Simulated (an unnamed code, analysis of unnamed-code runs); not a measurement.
# B (R-3m), nudged elastic band: H_i hop between interstitial places (q = 0), part 2 of 5

Wanted: path and barrier of a jump of H in B (R-3m) at charge 0. The case: H_i hop between interstitial places, in a cell of 96 host atoms with 1 H put in.

unnamed code; plane-wave PAW DFT, PBEsol; nudged elastic band between two relaxed defect structures; PAW set soft_1.

So far. Step 2 (Relaxation of the start point, charge 0): Among the atoms that came to bonding distance: B8–H97 1.29 Å (from 1.94).

## (3) Relaxation of the end point, charge 0

Level of this step: plane-wave PAW DFT, PBEsol; relaxation of all atoms of a defect supercell; PAW set soft_1 (unnamed code).

The end point is relaxed in the same cell and settings, so that the two energies compare. Atoms more than 3.2 Å from the middle of the hop start where the first relaxation left them, the nearer ones on or close to their ideal places, with small random displacements.

Input file q0_M1.end/input.yaml:

```yaml
crystal:
  lattice:
    - [4.87628785, 2.8153261, 8.33286617]
    - [-4.87628785, 2.8153261, 8.33286617]
    - [0.0, -5.63065221, 8.33286617]
  atoms:
    - { symbol: B, position: [0.00702575, 0.32780242, 0.00089246] }
    - { symbol: B, position: [0.00719095, 0.007095, 0.32692162] }
[... 4 atom lines left out ...]
    - { symbol: B, position: [0.11079417, 0.31490406, 0.11079417] }
    - { symbol: B, position: [0.11079417, 0.11079417, 0.31490406] }
    - { symbol: B, position: [0.31490406, 0.11079417, 0.11079417] }
    - { symbol: B, position: [0.18509594, 0.38920583, 0.38920583] }
    - { symbol: B, position: [0.38920583, 0.18509594, 0.38920583] }
    - { symbol: B, position: [0.38920583, 0.38920583, 0.18509594] }
    - { symbol: B, position: [0.00530857, 0.32691151, 0.50530857] }
[... 2 atom lines left out ...]
    - { symbol: B, position: [0.17308849, 0.49469143, 0.99469143] }
[... 9 atom lines left out ...]
    - { symbol: B, position: [0.00530857, 0.50530857, 0.32691151] }
[... 26 atom lines left out ...]
    - { symbol: B, position: [0.99469143, 0.17308849, 0.49469143] }
    - { symbol: B, position: [0.99469143, 0.49469143, 0.17308849] }
[... 42 atom lines left out ...]
    - { symbol: H, position: [0.2075, 0.3507, 0.2075] }
basis:
  ecutwfc: 420
  xc_grid: 2
hamiltonian:
  xc: pbesol
  pseudopotentials: { kind: paw, paw: { folder: soft_1 }, xc_functional: pbe }
kpoints:
  mp_grid: { grid: [1, 1, 1], shift: [0.25, 0.25, 0.25] }
magnetization:
  spin_polarized: true
  initial_magnetization: 1
  spin_locking: { lock_magnetization: hard }
scf:
  occupations: { method: fixed }
  max_iter: 120
output:
  forces: true
relax:
  f_tol: 0.02
  max_steps: 70
  random_displacement: { amplitude: 0.01, seed: 839 }
```

Launch:

```sh
dft run input.yaml --threads 4 --pin off --max-ram 8478MiB --backend cpu --events-out ev --progress --plain --runs-dir out
```

Numbers of over 12 decimals in the logs are rounded to 6 here.

Output:

```text
[...]
Crystal: 97 atoms, lattice volume = 686.379 Å³
Basis set: ecut = 420 eV, 13449 PW (Γ), exchange–correlation on 144×144×144 points (8 copies of the dense FFT grid, shifted against one another)
Bands: 242, of which v1, the nominal top of the filled ones, is band 145 counted from 1 (144 counted from 0)
Symmetry: 1 space group operations
k-points: 1
[...]
Starting moments: Σ|m| = 1 μB on 97 of 97 sites
[...]
SCF iter   1: F=—  HF=-14702.087272 eV  |F-HF|=—  |Δ(HF+E_count)|=         —  Δρ=4.78e-2 (↑4.71e-2 ↓4.78e-2)  dr2=9.42e1  dr2_m=2.89e-2  M=1.000 μB ∫|m|=1.000 μB  β_m=0.30  ethr=3.10e-3  ⟨swp⟩=4.0  Hψ=1986  notcnv=0  defer=186
[...]
max |Σ_I F_I| component: 1.98e-5 eV/Å
--- Relaxed structure (21 steps of the walk, 17 accepted, 0 SCFs on fresh bases) ---
  F+E_penalty+E_count = -14668.83666722 eV   max|allowed force component| = 6.305e-3 eV/Å
  atoms:
    - { symbol: B, position: [0.005242, 0.327038, 0.005001] }
    - { symbol: B, position: [0.005236, 0.006512, 0.325514] }
    [... 4 atoms left out ...]
    - { symbol: B, position: [0.108353, 0.315915, 0.111809] }
    - { symbol: B, position: [0.108361, 0.113312, 0.314380] }
    [... 1 atom left out ...]
    - { symbol: B, position: [0.172778, 0.389181, 0.387577] }
    - { symbol: B, position: [0.401332, 0.184359, 0.382648] }
    - { symbol: B, position: [0.401373, 0.384224, 0.182803] }
    - { symbol: B, position: [-0.007550, 0.328143, 0.512822] }
    [... 12 atoms left out ...]
    - { symbol: B, position: [-0.007543, 0.514386, 0.326577] }
    [... 26 atoms left out ...]
    - { symbol: B, position: [0.989569, 0.174282, 0.495655] }
    - { symbol: B, position: [0.989563, 0.497199, 0.172789] }
    [... 42 atoms left out ...]
    - { symbol: H, position: [0.200019, 0.307718, 0.306192] }
[key lines of the parts left out:]
SCF converged after 6 iterations
Magnetization: 1.0000 μB (145.0000 up, 144.0000 down)
Free energy (F): -14668.836667 eV
Fermi energy:    9.483649 (↑ 9.483649, ↓ 9.145559) eV
```

Run time: 4.1 min. Hardware: 4 threads of Arm Neoverse V2, shared host; peak memory 1.9 GiB.

Step by step:

```
step  energy less that of the first step (eV)  largest force component (eV/Å)
   1                                   0.0000                          1.2112
   2                                  -0.2434                          0.5931
   3                                  -0.3130                          0.1792
   4                                  -0.3749                          0.0679
   5                                  -0.3816                          0.0401
   6                                  -0.3849                          0.0342
   7                                  -0.3854                          0.0167
   8                                  -0.3854                          0.0167
   9                                  -0.3864                          0.0471
  10                                  -0.3901                          0.1176
  11                                  -0.4140                          0.3525
  12                                  -0.5123                          0.5995
  13                                  -0.2234                          1.1233
  14                                  -0.5997                          0.1958
  15                                  -0.6237                          0.5320
  16                                  -0.3184                          0.4907
  17                                  -0.6418                          0.1623
  18                                  -0.6215                          0.4038
  19                                  -0.6456                          0.0458
  20                                  -0.6455                          0.0401
  21                                  -0.6463                          0.0063
```

Relaxation steps 13, 16, 18, 20 were tried and not accepted.

The atoms that moved most (Å, from the sites as typed, ahead of the random displacement):

| atom | dx | dy | dz | length |
| --- | --- | --- | --- | --- |
| H97 | 0.174 | -0.697 | 0.402 | 0.823 |
| B10 | -0.059 | -0.025 | -0.116 | 0.133 |
| B26 | -0.106 | -0.008 | -0.034 | 0.112 |
| B13 | -0.068 | -0.074 | -0.034 | 0.107 |
| B11 | 0.063 | 0.070 | 0.040 | 0.102 |
| B12 | 0.084 | 0.034 | 0.041 | 0.099 |
| B56 | 0.088 | 0.013 | 0.025 | 0.092 |
| B22 | 0.040 | -0.072 | 0.025 | 0.086 |

Neighbours of H97 at the end:

```
atom  distance (Å)
 B10         1.285
 B13         2.030
 B26         2.030
 B11         2.051
 B12         2.052
 B54         2.437
 B53         2.437
  B7         2.517
  B8         2.517
```

Among the atoms that came to bonding distance: B10–H97 1.29 Å (from 1.94).

This step gave:

| Quantity | Value |
| --- | --- |
| free energy | -14668.8367 eV |
| total moment | 1 μB |
| integral of the absolute spin density | 1.090 μB |
| spin contamination | 0.002128 |
| r.m.s. move of the farther half of the atoms | 0.01926 Å |
| largest move from the ideal geometry of this structure, a common shift of the far atoms taken out | 0.8319 Å |

The relaxation gained 0.646 eV and ended with a largest force component of 0.0063 eV/Å. The end lies within 1 meV of the start.

[end of part 2 of 5]

[Logs are printed without paths, hosts, clocks, repeated set-up lines and the standing remarks that a program may print on its own settings, such as how far it seeks lower states.]

[Hosts, paths, dates, database ids (printed as entryN), source tags and the programs' standing remarks are cut or masked in the printed files.]
